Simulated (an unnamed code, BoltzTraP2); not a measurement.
## Carriers in GaN

Wanted: the gap, valleys, effective masses and constant-relaxation-time transport of GaN.

Calculated with the unnamed code; DFT PBEsol, scalar-relativistic, plane waves, PAW.

### 1. The structure

It takes space group F-43m (No. 216, cubic). The conventional cell has a = 4.507 Å, b = 4.507 Å, c = 4.507 Å, α = 90.00°, β = 90.00°, γ = 90.00°. Ga has 4 N at 1.95 Å nearest. N has 4 Ga at 1.95 Å nearest. Farther neighbours and most contacts between anions are not listed.

Coordinates:

```cif
data_structure
_symmetry_space_group_name_H-M 'F-43m'
_symmetry_Int_Tables_number 216
_cell_length_a 4.5070
_cell_length_b 4.5070
_cell_length_c 4.5070
_cell_angle_alpha 90.000
_cell_angle_beta 90.000
_cell_angle_gamma 90.000
_cell_volume 91.55
loop_
_atom_site_label
_atom_site_type_symbol
_atom_site_symmetry_multiplicity
_atom_site_Wyckoff_symbol
_atom_site_fract_x
_atom_site_fract_y
_atom_site_fract_z
_atom_site_occupancy
Ga1 Ga 4 a 0.00000 0.00000 0.00000 1
N1 N 4 d 0.25000 0.25000 0.75000 1
```

### 2. A first look on a coarse mesh

A cheap first run: it tells metal from semiconductor and sets the mesh and the occupations of what follows.

File input.yaml:

```yaml
crystal:
  lattice:
    - [0.0, 2.253501, 2.253501]
    - [2.253501, 0.0, 2.253501]
    - [2.253501, 2.253501, 0.0]
  atoms:
    - { symbol: Ga, position: [0.0, 0.0, 0.0] }
    - { symbol: "N", position: [0.25, 0.25, 0.25] }
kpoints:
  mp_grid: { grid: [8, 8, 8] }
hamiltonian:
  xc: pbesol
scf:
  occupations: { method: gaussian, width: 0.05 }
output:
  forces: true
  stress: true
  eigenvalues: true
```

Command:

```bash
$ dft run input.yaml --threads 4 --pin off --max-ram 9216MiB --backend cpu --events-out ev --progress --plain --runs-dir out
```

Numbers of over 12 decimals in the logs are rounded to 6 here.

The program printed:

```text
Engine: dft, x86_64-unknown-linux-gnu
Pseudopotentials: kind: paw
Pseudopotential: Ga, paw, valence charge 13, recommended cutoff 420 eV (normal), Ga.paw
Pseudopotential: N, paw, valence charge 5, recommended cutoff 420 eV (normal), N.paw
Functional definition: PBEsol
  exchange = pbesol_x
  correlation = pbesol_c
Crystal: 2 atoms, lattice volume = 22.888 Å³
Basis set: ecut = 420 eV, 459 PW (Γ), exchange–correlation on 48×48×48 points (8 copies of the dense FFT grid, shifted against one another)
Bands: 13, of which v1, the nominal top of the filled ones, is band 9 counted from 1 (8 counted from 0)
Symmetry: 24 space group operations
Space group: F-43m (ITA 216), of the structure as read, at distance tolerance 2.8e-5 Å
k-points: 29 of 512 (time reversal used)
Non-local potential: Ga, projectors of the file, l = 0: 2, l = 1: 2, l = 2: 3, l = 3: 1
Non-local potential: N, projectors of the file, l = 0: 2, l = 1: 2, l = 2: 1
PAW form: soft (Blöchl's): semilocal exchange-correlation on the pseudo side does not see the compensation charge
PAW frozen core: Ga, regenerated for the run's functional, and the local potential with it (the file was generated under x = pbe(κ = 0.804, μ = 0.219515), c = pbe(β = 0.066725))
PAW frozen core: N, regenerated for the run's functional, and the local potential with it (the file was generated under x = pbe(κ = 0.804, μ = 0.219515), c = pbe(β = 0.066725))
PAW one-centre angular grid: Ga, 590 points (default); XC on 64 Gauss nodes
PAW one-centre angular grid: N, 110 points (default); XC on 64 Gauss nodes
Initial density: superposition of atomic densities (neutral atoms: chi_scale 0, normalization atom), corrected by the library's trained network
Initial wavefunctions: pseudopotential atomic-orbital guess
Functional: x = pbesol(κ = 0.804, μ = 0.123457), c = pbesol(β = 0.046)
SCF iter   1: F=—  HF=-4122.843675 eV  |F-HF|=—  |Δ(HF+E_count)|=         —  Δρ=1.22e-2  dr2=3.34e-2  ethr=1.77e-3  ⟨swp⟩=4.9  Hψ=1948  notcnv=0
preconditioner: auto → none  [insulator: Δε(μ)=1.570 eV  Ē_g=18.626 eV  σ=0.050 eV  W_gap=1.00  n_scr=8 (ndim 8)  ℏωp=32.9 eV  f_vac=0.001  D(μ)=0.00/eV (n_scr^D=0)  ε∞_Penn≈4.1]
SCF iter   2: F=—  HF=-4122.835314 eV  |F-HF|=—  |Δ(HF+E_count)|=   8.36e-3  Δρ=4.06e-3  dr2=4.29e-3  ethr=1.86e-4  ⟨swp⟩=2.0  Hψ=718  notcnv=0
SCF iter   3: F=—  HF=-4122.834245 eV  |F-HF|=—  |Δ(HF+E_count)|=   1.07e-3  Δρ=1.02e-3  dr2=9.94e-5  ethr=2.38e-5  ⟨swp⟩=2.5  Hψ=638  notcnv=0
SCF iter   4: F=—  HF=-4122.834158 eV  |F-HF|=—  |Δ(HF+E_count)|=   8.69e-5  Δρ=3.21e-4  dr2=7.90e-6  ethr=5.52e-7  ⟨swp⟩=2.1  Hψ=602  notcnv=0
SCF iter   5: F=—  HF=-4122.834160 eV  |F-HF|=—  |Δ(HF+E_count)|=   2.80e-6  Δρ=2.67e-5  dr2=1.12e-7  ethr=4.39e-8  ⟨swp⟩=2.0  Hψ=596  notcnv=0
SCF iter   6: F=-4122.834160 eV  HF=-4122.834160 eV  |F-HF|=5.20e-10  |Δ(HF+E_count)|=   1.89e-8  Δρ=3.71e-6  dr2=1.23e-9  ethr=5.56e-10  ⟨swp⟩=4.1  Hψ=1193  notcnv=0
SCF 1 converged in 6 iterations: F = -4122.834160 eV  dr2 = 1.23e-9
  greatest PAW one-centre occupation: 0.995 electrons in one spin orbital (limit 2), on the Ga atom at site 0 (counted from 0), in its partial waves of l = 2
SCF converged after 6 iterations
Free energy (F): -4122.834160 eV
Harris-Foulkes:  -4122.834160 eV  (|F-HF|=5.20e-10)
Internal energy: -4122.834160 eV  (E = F + TS)
E sigma→0 (E₀):  -4122.834160 eV
Fermi energy:    10.343127 eV
--- Per-component energies (eV) ---
  E_band       = -8.212103
  E_kinetic    = 246.428439
  E_local      = -1949.952371  (includes V_loc(G=0)·N_el)
  E_nonlocal   = 475.413005
  E_hartree    = 895.328210
  E_xc         = -127.610791
  E_vxc        = -133.755858  (∫ρ·V_xc dr)
  E_paw        = -2075.897182  (= ΣΔE_a)
  E_vpaw       = -437.002153  (= ΣTr[D̂ρ^β])
  E_aug_tail   = 0.000130  (compensation charges beyond the density's cutoff)
  E_ewald      = -1587.434678
  E_core_change = 0.891077  (= ΣΔE_core)
  E_smearing   = -0.000000  (= −TS)
  E_closure    = 0.000000  (closes the sum)
  Σ components = -4122.834160   (vs F -4122.834160, Δ=0.00e0)
--- Forces (eV/Å), atoms counted from 1 ---
  atom   1  Ga     0.00000000    -0.00000000     0.00000000
  atom   2  N     -0.00000000    -0.00000000    -0.00000000
  max |Σ_I F_I| component: 3.82e-17 eV/Å
--- Stress (GPa, compression-positive) ---
       -1.115269      -0.000000      -0.000000
        0.000000      -1.115269       0.000000
       -0.000000       0.000000      -1.115269
  P = ⅓ Tr σ = -1.1153 GPa (-11.153 kbar)
--- Band table (eV; the first three rows and the last of 29) ---
  k-point 0: bands = [... 5 lower, -3.6508, 9.5101, 9.5101, 9.5101, 11.1745, 19.7113, 19.7113, 19.7113]
  k-point 1: bands = [... 5 lower, -3.6525, 7.9657, 9.3467, 9.3467, 12.3311, 18.9991, 19.9503, 19.9503]
  k-point 2: bands = [... 5 lower, -3.6020, 5.6216, 8.9838, 8.9838, 13.5065, 18.1836, 20.1689, 20.1689]
  k-point 28: bands = [... 5 lower, -1.6401, 3.7666, 5.7651, 5.8158, 15.6228, 17.8589, 19.6751, 20.4410]
```

It took 1.7 s on 4 threads of Intel Xeon Platinum 8488C (Sapphire Rapids), shared host; peak memory 0.33 GiB; 2.4 s of CPU time.

The column dr2 measures how far the density is from self-consistency, as an energy; F and HF (Harris–Foulkes) agree once it is small.

This step gave:

| Quantity | Value |
| --- | --- |
| free energy | -4122.8342 eV |
| pressure | -1.115 GPa |
| energy per atom | -2061.4171 eV |
| volume per atom | 11.44 Å³ |
| VBM k | 0, 0, 0 |
| CBM k | 0, 0, 0 |
| gap on the ground-state mesh | 1.664 eV |
| direct gap on the ground-state mesh | 1.664 eV |

The cell starts stretched (-1.1 GPa), and the mesh shows a gap of 1.66 eV.

### 3. Run at the given cell

The cell keeps its given size, so that the results do not carry the functional's error in volume. Symmetry or small forces leave the ions in place.

input.yaml, the sections that differ from step 2:

```yaml
kpoints:
  mp_grid: { grid: [10, 10, 10] }
scf:
  occupations: { method: gaussian, width: 0.02 }
output:
  forces: true
  stress: true
  eigenvalues: true
  populations: true
# crystal, hamiltonian: as in step 2
```

The program printed:

```text
[...]
Crystal: 2 atoms, lattice volume = 22.888 Å³
Basis set: ecut = 420 eV, 459 PW (Γ), exchange–correlation on 48×48×48 points (8 copies of the dense FFT grid, shifted against one another)
Bands: 13, of which v1, the nominal top of the filled ones, is band 9 counted from 1 (8 counted from 0)
Symmetry: 24 space group operations
[...]
k-points: 47 of 1000 (time reversal used)
[...]
SCF iter   1: F=—  HF=-4122.844167 eV  |F-HF|=—  |Δ(HF+E_count)|=         —  Δρ=1.23e-2  dr2=3.37e-2  ethr=1.77e-3  ⟨swp⟩=4.9  Hψ=3269  notcnv=0
[...]
SCF iter   6: F=-4122.834565 eV  HF=-4122.834565 eV  |F-HF|=5.22e-10  |Δ(HF+E_count)|=   1.90e-8  Δρ=3.81e-6  dr2=1.30e-9  ethr=5.56e-10  ⟨swp⟩=4.2  Hψ=1945  notcnv=0
SCF 1 converged in 6 iterations: F = -4122.834565 eV  dr2 = 1.30e-9
[...]
SCF converged after 6 iterations
Free energy (F): -4122.834565 eV
[...]
Internal energy: -4122.834565 eV  (E = F + TS)
E sigma→0 (E₀):  -4122.834565 eV
Fermi energy:    10.341925 eV
[...]
--- Stress (GPa, compression-positive) ---
       -1.108630       0.000000      -0.000000
       -0.000000      -1.108630       0.000000
        0.000000       0.000000      -1.108630
  P = ⅓ Tr σ = -1.1086 GPa (-11.086 kbar)
--- Band table (eV; the first three rows and the last of 47) ---
  k-point 0: bands = [... 5 lower, -3.6508, 9.5095, 9.5095, 9.5095, 11.1741, 19.7113, 19.7113, 19.7113]
  k-point 1: bands = [... 5 lower, -3.6521, 8.3962, 9.4022, 9.4022, 12.0397, 19.2089, 19.8759, 19.8759]
  k-point 2: bands = [... 5 lower, -3.6510, 6.5749, 9.1364, 9.1364, 13.1113, 18.4291, 20.1389, 20.1389]
  k-point 46: bands = [... 5 lower, -1.6678, 3.7102, 5.8705, 5.8948, 15.2283, 17.6578, 20.1291, 20.5298]
--- Löwdin populations: 2 sites ---
  site symbol       q [e]
     0     Ga     12.2682
     1      N      5.6963
  spilling = 0.001972 (of n_electrons = 18.000000)
```

The job ended after 0.82 s (4 threads; peak memory 0.33 GiB; 2.2 s of CPU time).

Numbers from this step:

| Property | Result |
| --- | --- |
| free energy | -4122.8346 eV |
| pressure | -1.109 GPa |
| energy per atom | -2061.4173 eV |
| gap on the ground-state mesh | 1.665 eV |
| direct gap on the ground-state mesh | 1.665 eV |

The value for the gap on the ground-state mesh stays at 1.66 eV, as in step 2 (changed since: k-mesh 10×10×10 and smearing width 0.02 eV).

### 4. Bands over the whole zone

A mesh of 24×24×24 points at fixed density shows where the extrema lie and feeds the interpolation.

input.yaml, the sections that differ from step 3:

```yaml
kpoints:
  mp_grid: { grid: [10, 10, 10] }
  band_path:
    path:
      - [[0.0, 0.0, 0.0], [-0.5, -0.5, 0.0], [-0.375, -0.375, 0.25]]
      - [[-0.375, 0.0, 0.375], [0.0, 0.0, 0.0], [0.0, 0.0, 0.5], [-0.5, -0.25, 0.25], [-0.5, -0.5, 0.0]]
    npoints: 8
scf:
  occupations: { method: gaussian, width: 0.01 }
  n_extra_bands: 8
output:
  eigenvalues: true
  boltztrap: { nscf_kmesh: [24, 24, 24] }
checkpoint:
  read: start.run
  write: ck
  compress: false
  write_wavefunctions: false
  write_every: 100000
# crystal, hamiltonian: as in step 3
```

The program printed:

```text
Warning: checkpoint.read: basis.xc_grid differs: saved 2, current 1 (points along each axis for each point of the dense box; where the key is left out runs that use forces, runs that use the stress, dielectric runs by a finite field, finite-displacement phonons, runs of phonons.displacement_patterns under a GGA or a meta-GGA, phonons by method: dfpt, dielectric runs by the response, runs on support functions, runs on [...]
[...]
Crystal: 2 atoms, lattice volume = 22.888 Å³
Basis set: ecut = 420 eV, 459 PW (Γ)
Bands: 17, of which v1, the nominal top of the filled ones, is band 9 counted from 1 (8 counted from 0)
Symmetry: 24 space group operations
[...]
k-points: 47 of 1000 (time reversal used)
[...]
iter 1 solved again at ethr=1.40e-8 eV; its pass at ethr=3.10e-3 eV (dr2=2.52e-6 eV) is discarded
[...]
SCF iter   6: F=-4122.834565 eV  HF=-4122.834565 eV  |F-HF|=9.09e-13  |Δ(HF+E_count)|=  9.09e-13  Δρ=4.08e-9  dr2=2.41e-15  ethr=1.00e-12  ⟨swp⟩=1.0  Hψ=1786  notcnv=0
SCF 1 converged in 6 iterations: F = -4122.834565 eV  dr2 = 2.41e-15
[...]
NSCF: frozen V_eff on 50 k-points
[...]
SCF converged after 6 iterations
Free energy (F): -4122.834565 eV
[...]
Internal energy: -4122.834565 eV  (E = F + TS)
E sigma→0 (E₀):  -4122.834565 eV
Fermi energy:    10.341828 eV
[...]
--- Band table (eV; the first three rows and the last of 47) ---
  k-point 0: bands = [... 5 lower, -3.6507, 9.5095, 9.5095, 9.5095, 11.1741, 19.7113, 19.7113, 19.7113, ... 4 higher]
  k-point 1: bands = [... 5 lower, -3.6520, 8.3962, 9.4022, 9.4022, 12.0397, 19.2089, 19.8759, 19.8759, ... 4 higher]
  k-point 2: bands = [... 5 lower, -3.6509, 6.5749, 9.1364, 9.1364, 13.1113, 18.4291, 20.1389, 20.1389, ... 4 higher]
  k-point 46: bands = [... 5 lower, -1.6678, 3.7102, 5.8705, 5.8948, 15.2283, 17.6578, 20.1291, 20.5298, ... 4 higher]
```

Elapsed: 2.6 s, on 4 threads; peak memory 0.36 GiB.

Electronic bands along the path, in eV, zero at the Fermi level of the run; v1 is the highest filled band, c1 the lowest empty one:

```csv
point,v3,v2,v1,c1,c2
Γ,-0.83,-0.83,-0.83,0.83,9.37
halfway,-4.28,-2.34,-2.34,3.66,6.48
X,-7.01,-3.56,-3.56,2.39,5.73
halfway,-6.92,-4.22,-3.42,2.98,6.19
U,-6.75,-5.15,-3.03,4.04,6.97
jump to K,-6.75,-5.15,-3.03,4.04,6.97
halfway,-5.06,-2.98,-1.37,4.33,7.57
Γ,-0.83,-0.83,-0.83,0.83,9.37
halfway,-4.72,-1.36,-1.36,3.16,7.84
L,-7.94,-1.81,-1.81,3.72,7.79
halfway,-7.31,-3.87,-2.62,5.73,6.07
W,-6.58,-4.58,-4.53,5.28,7.52
halfway,-6.83,-4.09,-4.05,3.63,6.56
X,-7.01,-3.56,-3.56,2.39,5.73
```

The electronic bands as a text plot (rows in eV, shown from -7.9 to 5.7 only):

```
    5.4 |            +      ++++                      +++++
    4.9 |                  +                         +     ++
    4.3 |                 +     +                   +
    3.7 |     ++++       +                   +++++++         +
    3.2 |    +    +    ++        ++         +                 +
    2.6 |  ++      ++++            ++      +                   ++
    2.0 |                                ++
    1.5 | +                          +  +
    0.9 |+                            ++
    0.3 |
   -0.3 |
   -0.8 |**                      **********
   -1.4 | ***                   *  ***  *  ****
   -2.0 |    *              **** **            ******
   -2.5 |  ** **           *       **    **         ***
   -3.1 |    *  ***     ***     *                    * *
   -3.7 |          *****      ** **        *          * *     ***
   -4.2 |     **       **                              * * ***
   -4.8 |                *  **  *           *           ****
   -5.4 |       **        **
   -5.9 |         *           **             **
   -6.5 |          **    *****                          *****
   -7.1 |            ****                      *      **     ****
   -7.7 |                                       ******
         Γ           X  U|K            Γ         L        W     X
```

The path shows a direct gap of 1.66 eV (valence top at Γ, conduction bottom at Γ).

### 5. Curvature at the band edges

The curvature is taken from levels at small steps around each extremum, in 13 directions and at two step lengths.

input.yaml, the sections that differ from step 4:

```yaml
kpoints:
  mp_grid: { grid: [10, 10, 10] }
output:
  eigenvalues: true
  eigenstates:
    kpoints:
      - [0.0, 0.0, 0.0]
      - [0.0, 0.002869247, 0.002869247]
      - [0.002869247, 0.0, 0.002869247]
      - [0.002869247, 0.002869247, 0.0]
      - [0.002028864, 0.002028864, 0.004057727]
      - [-0.002028864, 0.002028864, 0.0]
      - [0.002028864, 0.004057727, 0.002028864]
      - [-0.002028864, 0.0, 0.002028864]
      [... 98 more points cut here ...]
# crystal, hamiltonian, scf, checkpoint: as in step 4
```

The program printed:

```text
[...]
Crystal: 2 atoms, lattice volume = 22.888 Å³
Basis set: ecut = 420 eV, 459 PW (Γ)
Bands: 17, of which v1, the nominal top of the filled ones, is band 9 counted from 1 (8 counted from 0)
Symmetry: 24 space group operations
[...]
k-points: 47 of 1000 (time reversal used)
[...]
SCF iter   6: F=-4122.834565 eV  HF=-4122.834565 eV  |F-HF|=9.09e-13  |Δ(HF+E_count)|=  9.09e-13  Δρ=4.08e-9  dr2=2.41e-15  ethr=1.00e-12  ⟨swp⟩=1.0  Hψ=1786  notcnv=0
SCF 1 converged in 6 iterations: F = -4122.834565 eV  dr2 = 2.41e-15
[...]
SCF converged after 6 iterations
Free energy (F): -4122.834565 eV
[...]
Internal energy: -4122.834565 eV  (E = F + TS)
E sigma→0 (E₀):  -4122.834565 eV
Fermi energy:    10.341828 eV
[...]
--- Band table (eV; the first three rows and the last of 47) ---
  k-point 0: bands = [... 5 lower, -3.6507, 9.5095, 9.5095, 9.5095, 11.1741, 19.7113, 19.7113, 19.7113, ... 4 higher]
  k-point 1: bands = [... 5 lower, -3.6520, 8.3962, 9.4022, 9.4022, 12.0397, 19.2089, 19.8759, 19.8759, ... 4 higher]
  k-point 2: bands = [... 5 lower, -3.6509, 6.5749, 9.1364, 9.1364, 13.1113, 18.4291, 20.1389, 20.1389, ... 4 higher]
  k-point 46: bands = [... 5 lower, -1.6678, 3.7102, 5.8705, 5.8948, 15.2283, 17.6578, 20.1291, 20.5298, ... 4 higher]
```

It took 2.5 s on 4 threads; peak memory 0.34 GiB; 5.1 s of CPU time.

This step gave:

- gap: 1.665 eV
- least direct gap at the extrema: 1.665 eV

Principal masses from central differences at 0.008 and 0.03 1/Å; none where several bands meet, where no mass tensor could be fitted or where the gap at the point is too small for a parabola. Band extrema:

```csv
band,point,k1,k2,k3,valleys in the zone,degeneracy,E - E_VBM (eV),direct gap there (eV),m1 (m_e),m2 (m_e),m3 (m_e),DOS mass of one valley (m_e),conductivity mass (m_e),non-parabolicity (1/eV)
conduction,Γ,0,0,0,1,1,1.665,1.665,0.151,0.151,0.151,0.151,0.151,-
valence,Γ,0,0,0,1,3,0,1.665,-,-,-,-,-,-
```

Cartesian directions of the cell. Directional masses, by row:

```csv
band,point,branch from the edge,offset from the edge (eV),m along 100 (m_e),m along 010 (m_e),m along 001 (m_e),m along 110 (m_e),m along 101 (m_e),m along 011 (m_e),m along 111 (m_e)
conduction,Γ,1,0,0.151,0.151,0.151,0.151,0.151,0.151,0.151
valence,Γ,1,0,0.868,0.868,0.868,5.24,5.24,5.24,1.96
valence,Γ,2,0,0.868,0.868,0.868,0.868,0.868,0.868,1.96
valence,Γ,3,0,0.155,0.155,0.155,0.135,0.135,0.135,0.129
```

The band alignment (eV, zero at the valence-band maximum):

```csv
,energy (eV)
conduction Γ,1.67
valence Γ,0.00
valence Γ,0.00
valence Γ,0.00
```

The refined gap is 1.665 eV, within a few meV of the value on the ground-state mesh. The valence top is threefold here, which spin–orbit coupling would split.

(Continued in part 2 of 2.)

[Launcher and loader lines and one remark on files are left out of these logs.]

[Logs are printed without paths, hosts, clocks, repeated set-up lines and the standing remarks that a program may print on its own settings, such as how far it seeks lower states.]

[Hosts, paths, dates, database ids (printed as entryN), source tags and the programs' standing remarks are cut or masked in the printed files.]
